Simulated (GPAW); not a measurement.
Consider LiB (P6_3/mmc).

```xyz
4
Lattice="4.0097 0.0000 0.0000 -2.0049 3.4725 0.0000 0.0000 0.0000 3.0954" Properties=species:S:1:pos:R:3 pbc="T T T"
B     0.0000    0.0000    2.3215
B     0.0000    0.0000    0.7738
Li    2.0049    1.1575    2.3215
Li    0.0000    2.3150    0.7738
```

Absorber: atom 1, with 2 B at 1.55 Å (linear, site symmetry -6m2). Method: GPAW, LDA, excited-electron core hole (neutral cell), 24-atom cell with 6.9 Å between holes, 4×4×4 k points, dipole transitions, Gaussian full width 0.9 eV up to 4 eV, rising linearly to 3.5 eV at 25 eV.

Q: Predict the near-edge structure at the B K edge.

Main maxima up to 24 eV above the zero (height): 0.9 eV (0.82), 4.5 eV (1.94), 7.7 eV (1.60), 11.6 eV (0.99) and 19.7 eV (1.12). A K edge sees empty p states on the absorber. The total-energy difference is 189.79 eV. One term is added: -5.56 eV, since the hole is spin-paired here and a spin-polarised one costs that much less in the free atom (computed apart). The photon energy is then 184.23 eV. The functional leaves an error in such absolute values: in the free atom LDA prices this hole 2.2 eV below PBE (computed apart), and PBE is itself good to a few eV.

The B K spectrum (energy from the lowest empty level; intensity scaled to a mean of 1 over the first 20 eV; polarised curves are means over the symmetry-equivalent atoms):

| E (eV) | isotropic | ε ⊥ c | ε ∥ c |
| --- | --- | --- | --- |
| -2.0 | 0.00 | 0.00 | 0.00 |
| -1.5 | 0.00 | 0.00 | 0.00 |
| -1.0 | 0.00 | 0.00 | 0.00 |
| -0.5 | 0.07 | 0.11 | 0.00 |
| 0.0 | 0.40 | 0.60 | 0.01 |
| 0.5 | 0.75 | 1.11 | 0.03 |
| 1.0 | 0.82 | 1.20 | 0.06 |
| 1.5 | 0.70 | 1.03 | 0.06 |
| 2.0 | 0.71 | 1.03 | 0.06 |
| 2.5 | 0.90 | 1.27 | 0.16 |
| 3.0 | 0.95 | 1.27 | 0.31 |
| 3.5 | 1.20 | 1.55 | 0.51 |
| 4.0 | 1.68 | 2.11 | 0.81 |
| 4.5 | 1.94 | 2.40 | 1.02 |
| 5.0 | 1.73 | 2.12 | 0.94 |
| 5.5 | 1.53 | 1.89 | 0.82 |
| 6.0 | 1.39 | 1.68 | 0.81 |
| 6.5 | 1.31 | 1.53 | 0.87 |
| 7.0 | 1.40 | 1.54 | 1.13 |
| 7.5 | 1.57 | 1.61 | 1.50 |
| 8.0 | 1.56 | 1.54 | 1.62 |
| 8.5 | 1.31 | 1.27 | 1.39 |
| 9.0 | 0.96 | 0.92 | 1.03 |
| 9.5 | 0.71 | 0.70 | 0.73 |
| 10.0 | 0.65 | 0.70 | 0.55 |
| 10.5 | 0.75 | 0.86 | 0.52 |
| 11.0 | 0.90 | 1.04 | 0.62 |
| 11.5 | 0.99 | 1.10 | 0.76 |
| 12.0 | 0.97 | 1.01 | 0.89 |
| 12.5 | 0.89 | 0.87 | 0.94 |
| 13.0 | 0.80 | 0.76 | 0.89 |
| 13.5 | 0.70 | 0.67 | 0.76 |
| 14.0 | 0.60 | 0.59 | 0.62 |
| 14.5 | 0.52 | 0.51 | 0.53 |
| 15.0 | 0.49 | 0.45 | 0.56 |
| 15.5 | 0.52 | 0.44 | 0.69 |
| 16.0 | 0.59 | 0.45 | 0.87 |
| 16.5 | 0.69 | 0.49 | 1.07 |
| 17.0 | 0.80 | 0.57 | 1.25 |
| 17.5 | 0.91 | 0.68 | 1.38 |
| 18.0 | 1.00 | 0.78 | 1.45 |
| 18.5 | 1.07 | 0.86 | 1.47 |
| 19.0 | 1.10 | 0.92 | 1.46 |
| 19.5 | 1.11 | 0.94 | 1.45 |
| 20.0 | 1.11 | 0.94 | 1.46 |
| 20.5 | 1.10 | 0.92 | 1.46 |
| 21.0 | 1.07 | 0.88 | 1.45 |
| 21.5 | 1.02 | 0.82 | 1.41 |
| 22.0 | 0.95 | 0.75 | 1.37 |
| 22.5 | 0.90 | 0.68 | 1.34 |
| 23.0 | 0.86 | 0.61 | 1.35 |
| 23.5 | 0.85 | 0.57 | 1.41 |
| 24.0 | 0.86 | 0.54 | 1.50 |
| 24.5 | 0.88 | 0.52 | 1.60 |
| 25.0 | 0.90 | 0.52 | 1.67 |
| 25.5 | 0.90 | 0.51 | 1.69 |
| 26.0 | 0.88 | 0.50 | 1.63 |
| 26.5 | 0.84 | 0.49 | 1.53 |
| 27.0 | 0.78 | 0.47 | 1.39 |
| 27.5 | 0.72 | 0.46 | 1.23 |
| 28.0 | 0.66 | 0.46 | 1.06 |
| 28.5 | 0.61 | 0.46 | 0.89 |
| 29.0 | 0.56 | 0.48 | 0.73 |
| 29.5 | 0.52 | 0.49 | 0.58 |
| 30.0 | 0.49 | 0.50 | 0.45 |
| 30.5 | 0.46 | 0.52 | 0.35 |

The mesh is coarse (0.27 Å⁻¹ between points), so small maxima may be mesh ripples. The structure is a computed Materials Project entry and may be a hypothetical form.

Run times and hardware (GPAW, LDA, LiB, cutoff 500 eV), all on 4 MPI ranks of Arm Neoverse V2, shared host:

| run | atoms | k-mesh | spectrum's k-mesh | empty bands | core hole | wall time |
| --- | --- | --- | --- | --- | --- | --- |
| SCF | 4 | 7×7×8 | – | – | – | 8.2 s |
| core-level spectrum | 24 | 3×3×3 | 4×4×4 | 156 | XCH | 5.3 min |

[Banner, clock and machine lines of the logs are left out without a mark of their own.]

[Logs are printed without paths, hosts, clocks, repeated set-up lines and the standing remarks that a program may print on its own settings, such as how far it seeks lower states.]

[Hosts, paths, dates, database ids (printed as entryN), source tags and the programs' standing remarks are cut or masked in the printed files.]

[Lists of maxima count a maximum above −3 eV only where it reaches 4 % of the highest in the window and stands out from its surroundings by 2 % of it (1.5 % where it reaches 55 %); shoulders and weaker maxima are passed over, and of the rest the first, up to two pre-edge ones and the few strongest are named.]
